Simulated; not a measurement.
# Preparing Si (Fd-3m) as a host crystal, part 2 of 2

Aim: the runs on the perfect crystal Si (Fd-3m) that a defect calculation needs first.

Plane-wave PAW DFT, r2SCAN; relaxation of the host's cell and atoms (the session's first sound run).

So far. Step 3 (Dielectric tensors of the host): The electronic dielectric tensor is isotropic, 13.32. The static dielectric tensor is isotropic, 13.32.

### 4. Primitive cell on a dense mesh

A dense mesh gives the host's converged energy, against which the supercell's sampling is tested.

This step: plane-wave PAW DFT, r2SCAN; single point of the host's primitive cell on a dense mesh.

Input file dense/input.yaml:

```yaml
crystal:
  lattice:
    - [0.0, 2.7221232144, 2.7221232144]
    - [2.7221232144, 0.0, 2.7221232144]
    - [2.7221232144, 2.7221232144, 0.0]
  atoms:
    - { symbol: Si, position: [0.0, 0.0, 0.0] }
    - { symbol: Si, position: [0.25, 0.25, 0.25] }
basis:
  ecutwfc: 500
  xc_grid: 2
hamiltonian:
  xc: r2scan
kpoints:
  mp_grid: { grid: [9, 9, 9] }
scf:
  occupations: { method: fermi_dirac, width: 0.01 }
  max_iter: 80
```

Launch:

```
$ dft run input.yaml --threads 4 --pin off --max-ram 8478MiB --backend cpu --events-out ev --progress --plain --runs-dir out
```

Numbers of over 12 decimals in the logs are rounded to 6 here.

Log:

```text
[...]
Crystal: 2 atoms, lattice volume = 40.342 Å³
Basis set: ecut = 500 eV, 965 PW (Γ), exchange–correlation on 60×60×60 points (8 copies of the dense FFT grid, shifted against one another)
Bands: 8, of which v1, the nominal top of the filled ones, is band 4 counted from 1 (3 counted from 0)
Symmetry: 48 space group operations
[...]
k-points: 35 of 729
[...]
SCF iter   1: F=—  HF=-1278.116967 eV  |F-HF|=—  |Δ(HF+E_count)|=         —  Δρ=3.13e-3  dr2=3.06e-3  dr2_τ=1.22e-2  ethr=1.77e-3  ⟨swp⟩=6.1  Hψ=2586  notcnv=0
[...]
SCF iter   6: F=-1278.132021 eV  HF=-1278.132021 eV  |F-HF|=1.23e-10  |Δ(HF+E_count)|=   1.71e-8  Δρ=9.72e-7  dr2=1.96e-10  dr2_τ=1.12e-12  ethr=2.65e-10  ⟨swp⟩=1.0  Hψ=840  notcnv=0
SCF 1 converged in 6 iterations: F = -1278.132021 eV  dr2 = 1.96e-10
[...]
SCF converged after 6 iterations
Free energy (F): -1278.132021 eV
[...]
Internal energy: -1278.132021 eV  (E = F + TS)
E sigma→0 (E₀):  -1278.132021 eV
Fermi energy:    6.465347 eV
[...]
```

Wall time 0.61 s (4 threads of Arm Neoverse V2, shared host); peak memory 0.27 GiB; 1.6 s of CPU time.

### 5. Self-consistent run

This step: plane-wave PAW DFT, r2SCAN; single point of the defect-free supercell, a test of its k-points.

System of this step: Si (Fd-3m). The cell holds 64 atoms: 64 Si. Cell: a = 10.888 Å, b = 10.888 Å, c = 10.888 Å, α = 90.0°, β = 90.0°, γ = 90.0°.

Input file pristine.sampling/input.yaml:

```yaml
crystal:
  lattice:
    - [10.8884928576, 0.0, 0.0]
    - [0.0, 10.8884928576, 0.0]
    - [0.0, 0.0, 10.8884928576]
  atoms:
    - { symbol: Si, position: [0.0, 0.0, 0.0] }
    - { symbol: Si, position: [0.0, 0.25, 0.25] }
    - { symbol: Si, position: [0.25, 0.0, 0.25] }
    - { symbol: Si, position: [0.25, 0.25, 0.0] }
    - { symbol: Si, position: [0.125, 0.125, 0.125] }
    - { symbol: Si, position: [0.125, 0.375, 0.375] }
    - { symbol: Si, position: [0.375, 0.125, 0.375] }
    - { symbol: Si, position: [0.375, 0.375, 0.125] }
    - { symbol: Si, position: [0.0, 0.0, 0.5] }
    - { symbol: Si, position: [0.0, 0.25, 0.75] }
    - { symbol: Si, position: [0.25, 0.0, 0.75] }
    - { symbol: Si, position: [0.25, 0.25, 0.5] }
    - { symbol: Si, position: [0.125, 0.125, 0.625] }
    - { symbol: Si, position: [0.125, 0.375, 0.875] }
    - { symbol: Si, position: [0.375, 0.125, 0.875] }
    - { symbol: Si, position: [0.375, 0.375, 0.625] }
    - { symbol: Si, position: [0.0, 0.5, 0.0] }
    - { symbol: Si, position: [0.0, 0.75, 0.25] }
    - { symbol: Si, position: [0.25, 0.5, 0.25] }
    - { symbol: Si, position: [0.25, 0.75, 0.0] }
    - { symbol: Si, position: [0.125, 0.625, 0.125] }
    - { symbol: Si, position: [0.125, 0.875, 0.375] }
    - { symbol: Si, position: [0.375, 0.625, 0.375] }
    - { symbol: Si, position: [0.375, 0.875, 0.125] }
    - { symbol: Si, position: [0.0, 0.5, 0.5] }
    - { symbol: Si, position: [0.0, 0.75, 0.75] }
    - { symbol: Si, position: [0.25, 0.5, 0.75] }
    - { symbol: Si, position: [0.25, 0.75, 0.5] }
    - { symbol: Si, position: [0.125, 0.625, 0.625] }
    - { symbol: Si, position: [0.125, 0.875, 0.875] }
    - { symbol: Si, position: [0.375, 0.625, 0.875] }
    - { symbol: Si, position: [0.375, 0.875, 0.625] }
    - { symbol: Si, position: [0.5, 0.0, 0.0] }
    - { symbol: Si, position: [0.5, 0.25, 0.25] }
    - { symbol: Si, position: [0.75, 0.0, 0.25] }
    - { symbol: Si, position: [0.75, 0.25, 0.0] }
    - { symbol: Si, position: [0.625, 0.125, 0.125] }
    - { symbol: Si, position: [0.625, 0.375, 0.375] }
    - { symbol: Si, position: [0.875, 0.125, 0.375] }
    - { symbol: Si, position: [0.875, 0.375, 0.125] }
    - { symbol: Si, position: [0.5, 0.0, 0.5] }
    - { symbol: Si, position: [0.5, 0.25, 0.75] }
    - { symbol: Si, position: [0.75, 0.0, 0.75] }
    - { symbol: Si, position: [0.75, 0.25, 0.5] }
    - { symbol: Si, position: [0.625, 0.125, 0.625] }
    - { symbol: Si, position: [0.625, 0.375, 0.875] }
    - { symbol: Si, position: [0.875, 0.125, 0.875] }
    - { symbol: Si, position: [0.875, 0.375, 0.625] }
    - { symbol: Si, position: [0.5, 0.5, 0.0] }
    - { symbol: Si, position: [0.5, 0.75, 0.25] }
    - { symbol: Si, position: [0.75, 0.5, 0.25] }
    - { symbol: Si, position: [0.75, 0.75, 0.0] }
    - { symbol: Si, position: [0.625, 0.625, 0.125] }
    - { symbol: Si, position: [0.625, 0.875, 0.375] }
    - { symbol: Si, position: [0.875, 0.625, 0.375] }
    - { symbol: Si, position: [0.875, 0.875, 0.125] }
    - { symbol: Si, position: [0.5, 0.5, 0.5] }
    - { symbol: Si, position: [0.5, 0.75, 0.75] }
    - { symbol: Si, position: [0.75, 0.5, 0.75] }
    - { symbol: Si, position: [0.75, 0.75, 0.5] }
    - { symbol: Si, position: [0.625, 0.625, 0.625] }
    - { symbol: Si, position: [0.625, 0.875, 0.875] }
    - { symbol: Si, position: [0.875, 0.625, 0.875] }
    - { symbol: Si, position: [0.875, 0.875, 0.625] }
basis:
  ecutwfc: 500
  xc_grid: 2
hamiltonian:
  xc: r2scan
kpoints:
  mp_grid: { grid: [1, 1, 1] }
scf:
  occupations: { method: fermi_dirac, width: 0.01 }
  max_iter: 80
```

Log:

```text
[...]
Crystal: 64 atoms, lattice volume = 1290.932 Å³
Basis set: ecut = 500 eV, 32795 PW (Γ), exchange–correlation on 160×160×160 points (8 copies of the dense FFT grid, shifted against one another)
Bands: 192, of which v1, the nominal top of the filled ones, is band 128 counted from 1 (127 counted from 0)
Symmetry: 1536 space group operations
[...]
k-points: 1
[...]
SCF iter   1: F=—  HF=-40893.121092 eV  |F-HF|=—  |Δ(HF+E_count)|=         —  Δρ=4.54e-3  dr2=1.76e-1  dr2_τ=4.35e-1  ethr=1.77e-3  ⟨swp⟩=6.0  Hψ=828  notcnv=0  defer=27
[...]
SCF iter   3: F=—  HF=-40893.710571 eV  |F-HF|=—  |Δ(HF+E_count)|=   1.68e-3  Δρ=5.48e-4  dr2=2.34e-3  dr2_τ=5.21e-5  ethr=3.09e-5  ⟨swp⟩=2.0  Hψ=140  notcnv=0  defer=14
automatic band count: iteration 3 solves 148 bands in place of 192: the levels show a gap, and the empty bands left out lie too high to hold charge; the band table lists the bands solved (type scf.n_extra_bands for more)
SCF iter   4: F=—  HF=-40893.711726 eV  |F-HF|=—  |Δ(HF+E_count)|=   1.16e-3  Δρ=1.27e-4  dr2=1.78e-4  dr2_τ=9.94e-7  ethr=9.12e-7  ⟨swp⟩=2.0  Hψ=262  notcnv=0  defer=14
[...]
SCF iter   6: F=-40893.711852 eV  HF=-40893.711852 eV  |F-HF|=4.66e-8  |Δ(HF+E_count)|=   2.60e-6  Δρ=2.40e-6  dr2=4.44e-8  dr2_τ=7.72e-10  ethr=3.91e-10  ⟨swp⟩=2.0  Hψ=280  notcnv=0
SCF 1 converged in 6 iterations: F = -40893.711852 eV  dr2 = 4.44e-8
[...]
SCF converged after 6 iterations
Free energy (F): -40893.711852 eV
[...]
Internal energy: -40893.711852 eV  (E = F + TS)
E sigma→0 (E₀):  -40893.711852 eV
Fermi energy:    6.565214 eV
[...]
```

Run time: 6.7 s. Hardware: 4 threads; peak memory 1.4 GiB.

Numbers from this step:

| Property | Result |
| --- | --- |
| energy over dense mesh | 0.1018 eV/atom |

### 6. Results

| Property | Result |
| --- | --- |
| primitive cell vectors, lengths | 3.850, 3.850, 3.850 Å |
| electronic dielectric constant | 13.32 |
| static dielectric constant | 13.32 |
| gap on the k-mesh of the response run (PBEsol) | 0.52 eV |
| energy an atom at the zone centre alone less that on the dense mesh | 0.102 eV |

In words: Step 2: The cell grew by 0.6 % in volume. The k-mesh can miss the band edges, so this gap is an upper bound at this level. All at zero temperature.

[Logs are printed without paths, hosts, clocks, repeated set-up lines and the standing remarks that a program may print on its own settings, such as how far it seeks lower states.]

[Hosts, paths, dates, database ids (printed as entryN), source tags and the programs' standing remarks are cut or masked in the printed files.]

[Runs of the host that timed out are not shown.]

[For some hosts the program warned that the k-mesh of the response run may be too coarse for force constants and the static dielectric constant; such warnings are not always shown.]

[The program warned that the k-mesh of a response run behind this text may be too coarse: force constants, and the static dielectric constant and all else formed from them, are not shown converged.]
